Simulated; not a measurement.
Records of electronic-structure calculations.

```
! title: GaSe (layers cut from the bulk crystal): band gap by G0W0 on HSE06
! method: G0W0 on HSE06, plane waves, PAW (and 1 further level or step)
! program: unnamed code
! settings of one run: cutoff 420 eV, 6×6×1 k-mesh, default PAW, empty bands 305, screening cutoff 48 eV, screening contour deformation, QP bands (v2, c2)
! cost: 2 runs, 1.8 min in all on 1 × NVIDIA H100 80GB HBM3 (shared by 6 runs) with 3 threads of AMD EPYC 7R13 (Zen 3), shared host (the runs of this entry)
! notes: In doubt: masses and optical values from hybrid runs of this build are listed as unsure (in some of the runs), which bears on the screening that GW takes from such a start. Values taken over the cell’s volume include its vacuum. The structure was relaxed with PBE-D3(BJ). Limits: coarse mesh for a sheet; no spin-orbit coupling.
! HSE06 gap over mesh and listed points: 2.949 eV, from k = (0.067, 0.067, 0.000) to k = Γ
! G0W0@HSE06 gap over all 7 irreducible mesh points: 3.852 eV, from k = (0.000, 0.167, 0.000) to k = (0.000, -0.500, 0.000)
! GW settings: 6×6×1 mesh, 305 empty bands, screening to 48 eV
! known limits: finite bands, screening cutoff and k mesh; no spin-orbit coupling in G0W0; d shells not analysed
CELL_PARAMETERS angstrom
3.77273 0.00000 0.00000
-1.88636 3.26728 0.00000
0.00000 0.00000 32.80000
ATOMIC_POSITIONS crystal
Se 0.00000 0.00000 0.42674
Ga 0.33333 0.66667 0.46272
Ga 0.33333 0.66667 0.53728
Se 0.00000 0.00000 0.57326
```

[Paths, hosts, dates, memory and timing lines, banners, echoed tables and standing remarks are left out of the program output.]

[Logs are printed without paths, hosts, clocks, repeated set-up lines and the standing remarks that a program may print on its own settings, such as how far it seeks lower states.]

[Runs of the session that timed out or met a known fault of the program may be left out.]

[Cells called generated may have been cut or substituted from an entry of the Crystallography Open Database or the Materials Project.]

[Hosts, paths, dates, database ids (printed as entryN), source tags and the programs' standing remarks are cut or masked in the printed files.]
